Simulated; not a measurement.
# Collinear magnetic orders of YFe2, part 2 of 2

A self-consistent run ends on one state, which hangs on the start. Several orders of YFe2 are therefore started and their energies compared.

Plane-wave spin-polarised DFT; first run at LDA; each input names its own settings.

So far, largest site moment (μB): step 2 (run 1 (ferro ++++)) 1.88; step 3 (order 2, typed as antiferro ++−−) 1.40.

In doubt: couplings from runs with rigid moments are approximate, which bears on exchange couplings and what follows from them.

**4. Run 3 (antiferro q=(0,0,1/2) +−+−−++−)**

Level of this step: LDA; plane-wave spin-polarised DFT, collinear, default PAW files, self-consistent single point.

Wavevectors q are in fractions of the reciprocal vectors of the first cell as typed.

This order needs a doubled cell of 12 atoms.

input.yaml

```yaml
crystal:
  lattice:
    - [0.0, 3.6745894854, 3.6745894854]
    - [3.6745894854, 0.0, 3.6745894854]
    - [7.3491789708, 7.3491789708, 0.0]
  atoms:
    - { symbol: "Y", position: [0.25, 0.25, 0.125] }
    - { symbol: "Y", position: [0.25, 0.25, 0.625] }
    - { symbol: "Y", position: [0.0, 0.0, 0.0] }
    - { symbol: "Y", position: [0.0, 0.0, 0.5] }
    - { symbol: Fe, position: [0.625, 0.625, 0.3125], spin: 2.8 }
    - { symbol: Fe, position: [0.625, 0.625, 0.8125], spin: -2.8 }
    - { symbol: Fe, position: [0.125, 0.625, 0.3125], spin: 2.8 }
    - { symbol: Fe, position: [0.125, 0.625, 0.8125], spin: -2.8 }
    - { symbol: Fe, position: [0.625, 0.125, 0.3125], spin: -2.8 }
    - { symbol: Fe, position: [0.625, 0.125, 0.8125], spin: 2.8 }
    - { symbol: Fe, position: [0.625, 0.625, 0.0625], spin: 2.8 }
    - { symbol: Fe, position: [0.625, 0.625, 0.5625], spin: -2.8 }
magnetization:
  spin_polarized: true
kpoints:
  mp_grid: { grid: [10, 10, 5] }
hamiltonian:
  xc: lda
scf:
  occupations: { method: fermi_dirac, width: 0.1 }
  lower_state_search: "off"
checkpoint:
  write: ground.run
  compress: false
  write_wavefunctions: false
  write_every: 100000
```

Launch:

```bash
$ dft run input.yaml --threads 4 --pin off --max-ram 8192MiB --backend cpu --events-out ev --progress --plain --runs-dir out
```

Numbers of over 12 decimals in the logs are rounded to 6 here.

The log of the run:

```text
Engine: dft, aarch64-unknown-linux-gnu
Pseudopotentials: kind: paw
Pseudopotential: Y, paw, valence charge 11, recommended cutoff 420 eV (normal), Y.paw
Pseudopotential: Fe, paw, valence charge 16, recommended cutoff 420 eV (normal), Fe.paw
Functional definition: SPW92
  exchange = slater_x
  correlation = pw_c
Crystal: 12 atoms, lattice volume = 198.466 Å³
Basis set: ecut = 420 eV, 3863 PW (Γ)
Bands: 117, of which v1, the nominal top of the filled ones, is band 86 counted from 1 (85 counted from 0)
Symmetry: 2 space group operations
[...]
SCF iter  42: F=—  HF=-50341.110141 eV  |F-HF|=—  |Δ(HF+E_count)|=   4.27e-2  Δρ=2.42e-3 (↑2.42e-3 ↓2.42e-3)  dr2=1.32e-2  dr2_m=8.09e-3  M=0.000 μB ∫|m|=13.374 μB  β_m=0.11  ethr=8.52e-8  ⟨swp⟩=4.5  Hψ=52652  notcnv=0  defer=685
SCF iter  43: F=—  HF=-50341.099361 eV  |F-HF|=—  |Δ(HF+E_count)|=   1.08e-2  Δρ=1.53e-3 (↑1.53e-3 ↓1.53e-3)  dr2=6.14e-3  dr2_m=3.05e-3  M=0.000 μB ∫|m|=13.546 μB  β_m=0.78  ethr=8.52e-8  ⟨swp⟩=3.0  Hψ=35466  notcnv=0  defer=685
Error: SIGTERM received: cancelled by the caller after 43 completed SCF iterations
```

Elapsed: 6.4 min, on 4 threads of Arm Neoverse V1, shared host; peak memory 3.3 GiB.

Residual by cycle:

cycle, log10 residual and a bar from the least value:
```
        1        1.5 ##############################
        5        0.8 #########################
        9       -2.4 
       12       -0.7 #############
       16       -1.3 #########
       20       -1.0 ###########
       24       -2.5 
       28       -2.2 ##
       32       -1.5 ########
       35       -1.9 ####
       39       -1.5 ########
       43       -2.2 ##
```

The run was cut off at its time limit.

After 43 cycles the residual stands at 0.0061.

The program's message: “Error: SIGTERM received: cancelled by the caller after 43 completed SCF iterations”

**5. Run 4 (antiferro q=(0,1/2,1/2) +−+−+−+−)**

The density is converged from the given moments; the state reached depends on that start.

This order needs a doubled cell of 12 atoms.

input.yaml, the sections that differ from step 4:

```yaml
crystal:
  lattice:
    - [0.0, 3.6745894854, 3.6745894854]
    - [7.3491789708, 0.0, 7.3491789708]
    - [7.3491789708, 3.6745894854, 3.6745894854]
  atoms:
    - { symbol: "Y", position: [0.25, 0.0, 0.25] }
    - { symbol: "Y", position: [0.25, 0.5, 0.25] }
    - { symbol: "Y", position: [0.0, 0.0, 0.0] }
    - { symbol: "Y", position: [0.0, 0.5, 0.0] }
    - { symbol: Fe, position: [0.625, 0.0, 0.625], spin: 2.8 }
    - { symbol: Fe, position: [0.625, 0.5, 0.625], spin: -2.8 }
    - { symbol: Fe, position: [0.125, 0.0, 0.625], spin: 2.8 }
    - { symbol: Fe, position: [0.125, 0.5, 0.625], spin: -2.8 }
    - { symbol: Fe, position: [0.625, 0.75, 0.625], spin: 2.8 }
    - { symbol: Fe, position: [0.625, 0.25, 0.625], spin: -2.8 }
    - { symbol: Fe, position: [0.625, 0.25, 0.125], spin: 2.8 }
    - { symbol: Fe, position: [0.625, 0.75, 0.125], spin: -2.8 }
kpoints:
  mp_grid: { grid: [10, 5, 10] }
# magnetization, hamiltonian, scf, checkpoint: as in step 4
```

The log of the run:

```text
[...]
Free energy (F): -50341.472843 eV
[...]
Internal energy: -50340.837193 eV  (E = F + TS)
E sigma→0 (E₀):  -50341.155018 eV
Entropy (-TS):   -0.635650 eV (-52.971 meV/atom)
Fermi energy:    14.337607 eV
[...]
[key lines of the parts left out:]
SCF converged after 17 iterations
Magnetization: 0.0000 μB (86.0000 up, 86.0000 down)
```

Run time: 86 s. Hardware: 4 threads; peak memory 1.8 GiB.

The run ends antiferromagnetic, with moments up to 1.76 μB, 54.2 meV an atom above the first run in free energy.

**6. Order 5, typed as antiferro q=(0,1/2,1/2) +−+−+−−+**

The cell is doubled to 12 atoms to hold this order.

input.yaml: that of step 5 with these lines changed.

```diff
@@ -16,4 +16,4 @@
     - { symbol: Fe, position: [0.625, 0.25, 0.625], spin: -2.8 }
-    - { symbol: Fe, position: [0.625, 0.25, 0.125], spin: 2.8 }
-    - { symbol: Fe, position: [0.625, 0.75, 0.125], spin: -2.8 }
+    - { symbol: Fe, position: [0.625, 0.25, 0.125], spin: -2.8 }
+    - { symbol: Fe, position: [0.625, 0.75, 0.125], spin: 2.8 }
 magnetization:
```

The log of the run:

```text
[...]
Crystal: 12 atoms, lattice volume = 198.466 Å³
Basis set: ecut = 420 eV, 3881 PW (Γ), FFT grids on a1, a2−a3, −a1+a3
Bands: 117, of which v1, the nominal top of the filled ones, is band 86 counted from 1 (85 counted from 0)
Symmetry: 4 space group operations
[...]
k-points: 108 of 500 (time reversal used)
[...]
Free energy (F): -50341.236997 eV
[...]
Internal energy: -50340.592271 eV  (E = F + TS)
E sigma→0 (E₀):  -50340.914634 eV
Entropy (-TS):   -0.644726 eV (-53.727 meV/atom)
Fermi energy:    14.317397 eV
[...]
[key lines of the parts left out:]
SCF converged after 22 iterations
Magnetization: 0.0000 μB (86.0000 up, 86.0000 down)
```

The job ended after 2.9 min (4 threads; peak memory 2.7 GiB; 11 min of CPU time).

The run ends antiferromagnetic, with moments up to 1.77 μB, 73.8 meV an atom above the first run in free energy.

**7. Start 6: antiferro q=(0,0,1/2) +−+−+−+−**

This order needs a doubled cell of 12 atoms.

This run holds the same structure in another cell (b 10.393 → 5.197 Å, c 9.001 → 10.393 Å, α 30.0 → 60.0°, β 54.7 → 60.0°).

input.yaml, the sections that differ from step 6:

```yaml
crystal:
  lattice:
    - [0.0, 3.6745894854, 3.6745894854]
    - [3.6745894854, 0.0, 3.6745894854]
    - [7.3491789708, 7.3491789708, 0.0]
  atoms:
    - { symbol: "Y", position: [0.25, 0.25, 0.125] }
    - { symbol: "Y", position: [0.25, 0.25, 0.625] }
    - { symbol: "Y", position: [0.0, 0.0, 0.0] }
    - { symbol: "Y", position: [0.0, 0.0, 0.5] }
    - { symbol: Fe, position: [0.625, 0.625, 0.3125], spin: 2.8 }
    - { symbol: Fe, position: [0.625, 0.625, 0.8125], spin: -2.8 }
    - { symbol: Fe, position: [0.125, 0.625, 0.3125], spin: 2.8 }
    - { symbol: Fe, position: [0.125, 0.625, 0.8125], spin: -2.8 }
    - { symbol: Fe, position: [0.625, 0.125, 0.3125], spin: 2.8 }
    - { symbol: Fe, position: [0.625, 0.125, 0.8125], spin: -2.8 }
    - { symbol: Fe, position: [0.625, 0.625, 0.0625], spin: 2.8 }
    - { symbol: Fe, position: [0.625, 0.625, 0.5625], spin: -2.8 }
kpoints:
  mp_grid: { grid: [10, 10, 5] }
# magnetization, hamiltonian, scf, checkpoint: as in step 6
```

The log of the run:

```text
[...]
Crystal: 12 atoms, lattice volume = 198.466 Å³
Basis set: ecut = 420 eV, 3863 PW (Γ)
Bands: 117, of which v1, the nominal top of the filled ones, is band 86 counted from 1 (85 counted from 0)
Symmetry: 6 space group operations
[...]
k-points: 58 of 500 (time reversal used)
[...]
Starting moments: Σ|m| = 22.4 μB on 8 of 12 sites
[...]
Free energy (F): -50341.612896 eV
[...]
Internal energy: -50341.020265 eV  (E = F + TS)
E sigma→0 (E₀):  -50341.316580 eV
Entropy (-TS):   -0.592631 eV (-49.386 meV/atom)
Fermi energy:    14.300307 eV
[...]
[key lines of the parts left out:]
SCF converged after 25 iterations
Magnetization: 0.0000 μB (86.0000 up, 86.0000 down)
```

It took 96 s on 4 threads; peak memory 1.8 GiB.

The run ends antiferromagnetic, with moments up to 1.80 μB, 42.5 meV an atom above the first run in free energy.

**8. The states side by side**

Lowest of the starts tried; no proof of the ground state. Ranking, by row:

| typed order | final state | order kept | energy over the lowest (meV an atom) | energy (meV a magnetic atom) | largest moment (μB) | net moment (μB a cell) | atoms |
| --- | --- | --- | --- | --- | --- | --- | --- |
| ferro ++++ | ferromagnetic | yes | 0 | 0 | 1.884 | 6.484 | 6 |
| antiferro q=(0,0,1/2) +-+-+-+- | antiferromagnetic | yes | 42.5 | 63.76 | 1.8 | 0 | 12 |
| antiferro q=(0,1/2,1/2) +-+-+-+- | antiferromagnetic | yes | 54.17 | 81.26 | 1.758 | 0 | 12 |
| antiferro q=(0,1/2,1/2) +-+-+--+ | antiferromagnetic | yes | 73.83 | 110.7 | 1.767 | 0 | 12 |
| antiferro ++-- | antiferromagnetic | yes | 88.65 | 133 | 1.405 | 0 | 6 |

**9. Do the couplings give these energies?**

Couplings from a run on the lowest state (rigid moments), the nearest shells, then any above a tenth of the largest J:

| pair | distance (Å) | mean J (meV) | range within the shell (meV) |
| --- | --- | --- | --- |
| Fe–Fe | 2.60 | 14.7 | 0 |
| Fe–Fe | 4.50 | -0.632 | 0 |
| Fe–Fe | 5.20 | 0.654 | 3.4 |
| Fe–Fe | 5.81 | -0.00149 | 0 |
| Fe–Fe | 6.87 | 0.0597 | 0 |
| Fe–Fe | 7.35 | -0.0153 | 0 |

With E = −Σ J e·e over ordered pairs, summed pair by pair out to 7.79 Å, the orders cost (meV a magnetic atom):

| typed order | self-consistent | from the couplings |
| --- | --- | --- |
| ferro ++++ | 0.0 | 0.0 |
| antiferro q=(0,0,1/2) +-+-+-+- | 63.8 | 44.7 |
| antiferro q=(0,1/2,1/2) +-+-+-+- | 81.3 | 60.5 |
| antiferro q=(0,1/2,1/2) +-+-+--+ | 110.7 | 91.6 |
| antiferro ++-- | 133.0 | 108.2 |

**10. Results**

```json
{
  "lowest state found": "ferromagnetic (typed ferro ++++)",
  "largest site moment in that state": "1.88 μB",
  "net moment a cell in that state": "6.48 μB",
  "next state": "antiferromagnetic, 63.8 meV a magnetic atom higher"
}
```

**Reading.** Of the runs that finished, the ferromagnetic state from the start «ferro ++++» lies lowest, with moments up to 1.88 μB, 64 meV a magnetic atom below the next, an antiferromagnetic state. The couplings rank the orders as the self-consistent runs do; the largest miss is 24.8 meV, on an order at 133 meV. Not in the ranking, since the run did not finish: «antiferro q=(0,0,1/2) +−+−−++−». These are free energies at a smearing of 0.1 eV; extrapolated to zero width the step to the next state is 73.9 meV a magnetic atom.

**Limits.** Only free energies at a smearing of 0.1 eV are compared; with states at the Fermi level the differences shift at zero width. Only 5 distinct end states were reached, which is no proof of the ground state: further patterns and wavevectors are not in the ranking. The cell is a computed entry of a database, at its computed volume; whether it is the phase that this substance takes at low temperature was not checked, so the results belong to this structure alone. The program's own search for lower states was off in the run that this rests on.

[Logs and program files are shortened in this print: banners, set-up blocks, solver, clock and traceback lines can be left out without a mark of their own.]

[Logs are printed without paths, hosts, clocks, repeated set-up lines and the standing remarks that a program may print on its own settings, such as how far it seeks lower states.]

[Hosts, paths, dates, database ids (printed as entryN), source tags and the programs' standing remarks are cut or masked in the printed files.]

[Where a cell is said to come from a database of computed structures, the database is the Materials Project.]
